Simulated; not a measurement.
# ZnCl2 (model structure): what the settings do to the optical spectrum, part 2 of 2

How far do the settings move the optical read-outs of ZnCl2 (model structure)? The cell was made here by substitution or stacking, whether or not such a phase is known.

DFT, PBE, plane-wave PAW, default files, scalar-relativistic, independent-particle optical response without local fields.

So far. Step 4 (Coarser mesh, 6×6×1): The static polarisability stays at 1.44 Å, the least direct gap stays at 4.48 eV, the onset stays at 4.74 eV and the strongest peak stays at 7.58 eV, in 41 % of the base run's time. Step 5 (Scissors of 1 eV): The static polarisability goes from 1.44 to 1.29 Å, the least direct gap goes from 4.48 to 5.48 eV, the onset goes from 4.74 to 5.71 eV and the strongest peak goes from 7.58 to 8.58 eV, at about the same cost.

## 6. Another setting tried

In this try the input is made faulty on purpose, to show what that does.

File input.yaml:

```yaml
crystal:
  lattice:
    - [3.605006651, 0.0, 0.0]
    - [1.8025033255, 3.1220273406, 0.0]
    - [0.0, 0.0, 17.73]
  atoms:
    - { symbol: Zn, position: [0.6666666667, 0.6666666667, 0.5] }
    - { symbol: Cl, position: [0.0, 0.0, 0.5769770589] }
    - { symbol: Cl, position: [0.3333333333, 0.3333333333, 0.4230229411] }
kpoints:
  mp_grid: { grid: [9, 9, 1] }
scf:
  occupations: { method: fixed }
  max_iter: 60
hamiltonian:
  xc: pbe
  pseudopotentials: { kind: paw }
output:
  optics:
    e_range: [0, 20]
    de: 0.05
    sigma: 1.5
    nscf_kmesh: { grid: [15, 15, 1] }
    bands: { spectra_wanted_up_to: 20 }
```

Command:

```bash
$ dft run input.yaml --threads 4 --pin off --max-ram 8192MiB --backend cpu --events-out ev --progress --plain --runs-dir out
```

Numbers of over 12 decimals in the logs are rounded to 6 here.

The log of the run:

```text
[...]
Crystal: 3 atoms, lattice volume = 199.550 Å³
Basis set: ecut = 420 eV, 3875 PW (Γ)
Bands: 17, of which v1, the nominal top of the filled ones, is band 13 counted from 1 (12 counted from 0)
Symmetry: 12 space group operations
[...]
k-points: 12 of 81
[...]
SCF iter   1: F=—  HF=-5481.286944 eV  |F-HF|=—  |Δ(HF+E_count)|=         —  Δρ=8.78e-4  dr2=8.84e-4  ethr=1.77e-3  ⟨swp⟩=5.9  Hψ=1145  notcnv=0  defer=19
[...]
SCF iter  10: F=-5481.287422 eV  HF=-5481.287422 eV  |F-HF|=9.09e-13  |Δ(HF+E_count)|=  1.36e-11  Δρ=2.32e-8  dr2=1.08e-12  ethr=1.00e-12  ⟨swp⟩=10.7  Hψ=1149  notcnv=0
SCF 1 converged in 10 iterations: F = -5481.287422 eV  dr2 = 1.08e-12
[...]
NSCF: frozen V_eff on 27 k-points
[...]
output.optics: what the bands over the 88 summed would add to eps1, eps2 and the energy-loss function is held between a lower and an upper bound (5 Lanczos steps). eps1, eps2 and their loss function (loss_summed_bands) are given on every row as the summed bands alone make them. Along an axis, on a row where the two bounds hold the loss function to about 1 % of the greater of itself and 0.5 % of |1/eps|, its cell (loss_completed) is given, with the completed eps1 and eps2 that it is formed of (a cell that is left empty reads nan in the table and null in the record). The two bounds hold it so along every axis on all 401 rows up to 20.000 eV. [rest of the remark cut]
SCF converged after 10 iterations
Free energy (F): -5481.287422 eV
[...]
Internal energy: -5481.287422 eV  (E = F + TS)
E sigma→0 (E₀):  -5481.287422 eV
Fermi energy:    -4.400291 eV
[...]
--- Band table (eV; the first three rows and the last of 12) ---
  k-point 0: bands = [... 9 lower, -4.8193, -4.8193, -4.4128, -4.4128, 0.0663, 2.1290, 3.2034, 3.2623]
  k-point 1: bands = [... 9 lower, -5.0113, -4.9840, -4.7083, -4.4003, 0.4328, 2.5915, 3.2737, 3.4273]
  k-point 2: bands = [... 9 lower, -5.3374, -5.3294, -4.8715, -4.4179, 0.8768, 2.9129, 3.7478, 3.9554]
  k-point 11: bands = [... 9 lower, -6.8029, -6.4472, -4.7807, -4.7807, 1.0142, 4.5640, 4.5640, 5.9055]
```

Run time: 13 s. Hardware: 4 threads of Intel Xeon Platinum 8488C (Sapphire Rapids), shared host; peak memory 1.1 GiB; 48 s of CPU time.

The run finished. A setting was moved off its sound value on purpose, so it serves as a test and not as the result.

The fault put into the input: lines several electronvolts wide (output.optics.sigma = 1.5).

The base run's input doesn't have this fault.

The static polarisability goes from 1.44 to 1.46 Å, the least direct gap stays at 4.48 eV and the strongest peak, at 7.58 eV before, now lies at 10.5 eV (another peak of like height takes the lead), at about the same cost. The lines are 1.5 eV wide here and 0.15 eV there, which moves peaks by itself.

The absorbance of the free sheet has structure finer than the step of the table below, so its rows give means over 0.5 eV, whole bins alone (the curve runs from 0 to 20 eV). Peaks (eV: height): sound run 6.35: 14.9, 7.60: 18.8, 9.25: 13.5, 10.25: 15.7, 11.25: 14.1, 12.65: 10.1; this run 10.45: 11.5.

The runs together. Absorbance of the free sheet against photon energy; means over each step:

```
photon energy (eV)  sound run (%)  this run (%)
               1.5              0        9.4e-4
               2.0              0       0.00545
               2.5              0        0.0248
               3.0              0        0.0905
               3.5              0         0.272
               4.0         7.1e-5         0.683
               4.5          0.131          1.46
               5.0           2.31          2.71
               5.5           3.53          4.41
               6.0           5.57          6.37
               6.5           12.0          8.28
               7.0           8.79          9.80
               7.5           16.1          10.7
               8.0           11.5          11.0
               8.5           6.83          10.9
               9.0           9.58          10.9
               9.5           10.9          11.1
              10.0           12.7          11.3
              10.5           13.0          11.5
              11.0           11.2          11.3
              11.5           12.0          10.7
              12.0           7.97          9.96
              12.5           9.23          9.13
              13.0           7.81          8.32
              13.5           8.03          7.58
              14.0           5.51          6.89
              14.5           6.36          6.25
              15.0           6.28          5.66
              15.5           4.09          5.12
              16.0           4.13          4.66
              16.5           3.92          4.29
              17.0           4.45          4.01
              17.5           3.71          3.77
              18.0           3.06          3.57
              18.5           3.29          3.40
              19.0           3.40          3.27
              19.5           3.06          3.16
```

## 7. Settings drawn wide

A setting or two is moved away from the usual value to see whether the spectrum cares.

This step: DFT, revPBE, plane-wave PAW, default files, scalar-relativistic, independent-particle optical response without local fields.

input.yaml: that of step 6 with these lines changed.

```diff
@@ -12,6 +12,5 @@
 scf:
-  occupations: { method: fixed }
-  max_iter: 60
+  occupations: { method: tetrahedron_uncorrected }
 hamiltonian:
-  xc: pbe
+  xc: revpbe
   pseudopotentials: { kind: paw }
@@ -21,3 +20,3 @@
     de: 0.05
-    sigma: 1.5
+    sigma: 0.15
     nscf_kmesh: { grid: [15, 15, 1] }
```

The log of the run:

```text
[...]
Crystal: 3 atoms, lattice volume = 199.550 Å³
Basis set: ecut = 420 eV, 3875 PW (Γ)
Bands: 17, of which v1, the nominal top of the filled ones, is band 13 counted from 1 (12 counted from 0)
[...]
k-points: 12 of 81
[...]
SCF 1 converged in 10 iterations: F = -5490.551510 eV  dr2 = 4.53e-13
[...]
SCF converged after 10 iterations
Free energy (F): -5490.551510 eV
[...]
Fermi energy:    -4.326585 eV
[...]
(head of the table of spectra)
# eps_inf(xx yy zz) = 1.991243 1.991243 1.880530
# eps_inf_bands = all
# eps_inf_summed_bands(xx yy zz) = 1.973670 1.973670 1.862936
# eps_inf_completed(xx yy zz) = 1.991243 1.991243 1.880530
# k_sum = mesh_cells
# eps2_relative_error = 0.0005
# eps_inf_relative_error = 0.0040
# f_sum_n_eff(xx yy zz) = 14.346059 14.346059 14.335754 of n_electrons = 26.000000
# f_sum_n_eff_momentum_only(xx yy zz) = 18.381282 18.381282 18.275119
# n_bands = 68
# n_bands_set_by = photon_energy
# valid_up_to_ev = 26.017029
# evaluated_top_ev = 43.650000
# all_electron_strengths = true
# band_completion = completed
# lanczos_steps = 7
# wanted_up_to_ev = 20.000000
# change_inside_cells = 0.0001 (estimated)
```

The job ended after 13 s (4 threads; peak memory 1.1 GiB; 48 s of CPU time).

This step gave:

| Property | Result |
| --- | --- |
| static polarisability along x | 1.399 Å |
| onset (0.5 % absorbance, or the direct gap if higher) | 4.858 eV |
| strongest absorbance peak | 7.716 eV |
| peak absorbance | 18.62 % |
| least direct gap on the mesh | 4.601 eV |
| bands summed | 68 |
| spectra valid up to | 26.02 eV |
| electrons in the f-sum | 14.35 |

The absorbance of the free sheet has structure finer than the step of the table below, so its rows give means over 0.5 eV, whole bins alone (the curve runs from 0 to 20 eV). Peaks (eV: height): base run 6.35: 14.9, 7.60: 18.8, 9.25: 13.5, 10.25: 15.7, 11.25: 14.1, 12.65: 10.1; settings drawn wide 6.40: 14.8, 7.70: 18.6, 9.35: 13.5, 10.30: 16.0, 11.35: 14.0, 12.70: 10.4.

The runs together. Table of absorbance of the free sheet by photon energy; means over each step:

```
photon energy (eV)  base run (%)  settings drawn wide (%)
               4.0        7.1e-5                        0
               4.5         0.131                   0.0453
               5.0          2.31                     1.64
               5.5          3.53                     3.44
               6.0          5.57                     4.26
               6.5          12.0                     12.1
               7.0          8.79                     8.73
               7.5          16.1                     14.0
               8.0          11.5                     13.4
               8.5          6.83                     7.12
               9.0          9.58                     8.77
               9.5          10.9                     11.2
              10.0          12.7                     11.9
              10.5          13.0                     13.7
              11.0          11.2                     10.7
              11.5          12.0                     12.7
              12.0          7.97                     8.42
              12.5          9.23                     9.24
              13.0          7.81                     8.01
              13.5          8.03                     8.25
              14.0          5.51                     5.82
              14.5          6.36                     6.41
              15.0          6.28                     6.54
              15.5          4.09                     4.27
              16.0          4.13                     4.36
              16.5          3.92                     4.00
              17.0          4.45                     4.62
              17.5          3.71                     3.67
              18.0          3.06                     3.17
              18.5          3.29                     3.30
              19.0          3.40                     3.48
              19.5          3.06                     3.03
```

The static polarisability goes from 1.44 to 1.40 Å, the least direct gap goes from 4.48 to 4.60 eV, the onset goes from 4.74 to 4.86 eV and the strongest peak goes from 7.58 to 7.72 eV, at about the same cost.

## 8. Uniaxial strain, x -2.0 %

Deforming the cell changes overlaps and with them gaps and oscillator strengths.

This step: DFT, PBE, plane-wave PAW, default files, scalar-relativistic, independent-particle optical response without local fields.

File input.yaml:

```yaml
crystal:
  lattice:
    - [3.532906518, 0.0, 0.0]
    - [1.766453259, 3.1220273406, 0.0]
    - [0.0, 0.0, 17.73]
  atoms:
    - { symbol: Zn, position: [0.6666666667, 0.6666666667, 0.5] }
    - { symbol: Cl, position: [0.0, 0.0, 0.5769770589] }
    - { symbol: Cl, position: [0.3333333333, 0.3333333333, 0.4230229411] }
kpoints:
  mp_grid: { grid: [9, 9, 1] }
scf:
  occupations: { method: fixed }
hamiltonian:
  xc: pbe
  pseudopotentials: { kind: paw }
output:
  optics:
    e_range: [0, 20]
    de: 0.05
    sigma: 0.15
    nscf_kmesh: { grid: [16, 16, 1] }
    bands: { spectra_wanted_up_to: 20 }
```

The log of the run:

```text
[...]
Crystal: 3 atoms, lattice volume = 195.559 Å³
Basis set: ecut = 420 eV, 3793 PW (Γ)
Bands: 17, of which v1, the nominal top of the filled ones, is band 13 counted from 1 (12 counted from 0)
[...]
k-points: 25 of 81
[...]
SCF 1 converged in 9 iterations: F = -5481.280538 eV  dr2 = 2.65e-12
[...]
SCF converged after 9 iterations
Free energy (F): -5481.280538 eV
[...]
Fermi energy:    -4.237031 eV
[...]
(head of the table of spectra)
# eps_inf(xx yy zz) = 2.019940 2.024103 1.903987
# eps_inf_bands = all
# eps_inf_summed_bands(xx yy zz) = 2.002048 2.006187 1.886047
# eps_inf_completed(xx yy zz) = 2.019940 2.024103 1.903987
# k_sum = mesh_cells
# eps2_relative_error = 0.0004
# eps_inf_relative_error = 0.0040
# f_sum_n_eff(xx yy zz) = 14.358043 14.353990 14.340299 of n_electrons = 26.000000
# f_sum_n_eff_momentum_only(xx yy zz) = 18.400993 18.401092 18.316191
# n_bands = 67
# n_bands_set_by = photon_energy
# valid_up_to_ev = 26.035712
# evaluated_top_ev = 43.350000
# all_electron_strengths = true
# band_completion = completed
# lanczos_steps = 7
# wanted_up_to_ev = 20.000000
# change_inside_cells = 0.0002 (estimated)
```

Run time: 26 s. Hardware: 4 threads; peak memory 1.4 GiB; 1.7 min of CPU time.

Read-outs, printed or worked out from the files:

| Quantity | Value |
| --- | --- |
| static polarisability along x | 1.439 Å |
| onset (0.5 % absorbance, or the direct gap if higher) | 4.834 eV |
| strongest absorbance peak | 7.601 eV |
| peak absorbance | 18.09 % |
| least direct gap on the mesh | 4.541 eV |
| bands summed | 67 |
| spectra valid up to | 26.04 eV |
| program's estimate of the k-sum error in Im epsilon | 0.04 % |
| electrons in the f-sum | 14.36 |

The atoms keep their fractional positions in the strained cell; they aren't relaxed.

The static polarisability stays at 1.44 Å, the least direct gap goes from 4.48 to 4.54 eV, the onset goes from 4.74 to 4.83 eV and the strongest peak goes from 7.58 to 7.60 eV, at 2.0 times the base run's time.

## 9. Cost and result

Missteps, static runs and runs along another axis are left out of this table.

Times are for 4 threads of Intel Xeon Platinum 8488C (Sapphire Rapids), shared host. Results by setting:

```
no.                        run  static polarisability along x (Å)  least direct gap on the mesh (eV)  onset (0.5 % absorbance, or the direct gap if higher) (eV)  strongest absorbance peak (eV)   time  memory (GiB)
  1                   spectrum                              1.437                              4.479                                                       4.736                           7.585   13 s           1.1
  2        coarser mesh, 6×6×1                              1.437                              4.479                                                       4.736                           7.585  5.3 s          0.74
  3           scissors of 1 eV                              1.286                              5.479                                                       5.714                           8.584   12 s           1.0
  4        settings drawn wide                              1.399                              4.601                                                       4.858                           7.716   13 s           1.1
  5  uniaxial strain, x -2.0 %                              1.439                              4.541                                                       4.834                           7.601   26 s           1.4
```

## 10. Summary of results

```
static polarisability along x                         : 1.44 Å
onset (0.5 % absorbance, or the direct gap if higher) : 4.74 eV
strongest absorbance peak                             : 7.58 eV
peak absorbance                                       : 18.9 %
```

What this shows: The static polarisability, missteps apart, moves most in “scissors of 1 eV” (-11 %) and “settings drawn wide” (-3 %). It changes by under 1 % in “uniaxial strain, x -2.0 %” and “coarser mesh, 6×6×1”. In the base run the highest peak of the absorbance is 18.9 % of normally incident light, at 7.58 eV (E ∥ x, up to 20 eV). Across the runs of step 9 the static polarisability along x runs from 1.29 Å (scissors of 1 eV) to 1.44 Å (uniaxial strain, x -2.0 %), while the wall time spans a factor of 4.9. Excitons and phonon-assisted transitions are missing, and so are local fields; PBE gaps are as a rule too small, which pulls the onset down and the polarisability up. In the base run ε includes the program's bounded estimate of what the bands above those summed add. In the base run the cell is 17.7 Å high, and the in-plane polarisability is (ε − 1) times that height over 4π; a run in another cell uses its own height.

[Logs are printed without paths, hosts, clocks, repeated set-up lines and the standing remarks that a program may print on its own settings, such as how far it seeks lower states.]

[Hosts, paths, dates, database ids (printed as entryN), source tags and the programs' standing remarks are cut or masked in the printed files.]
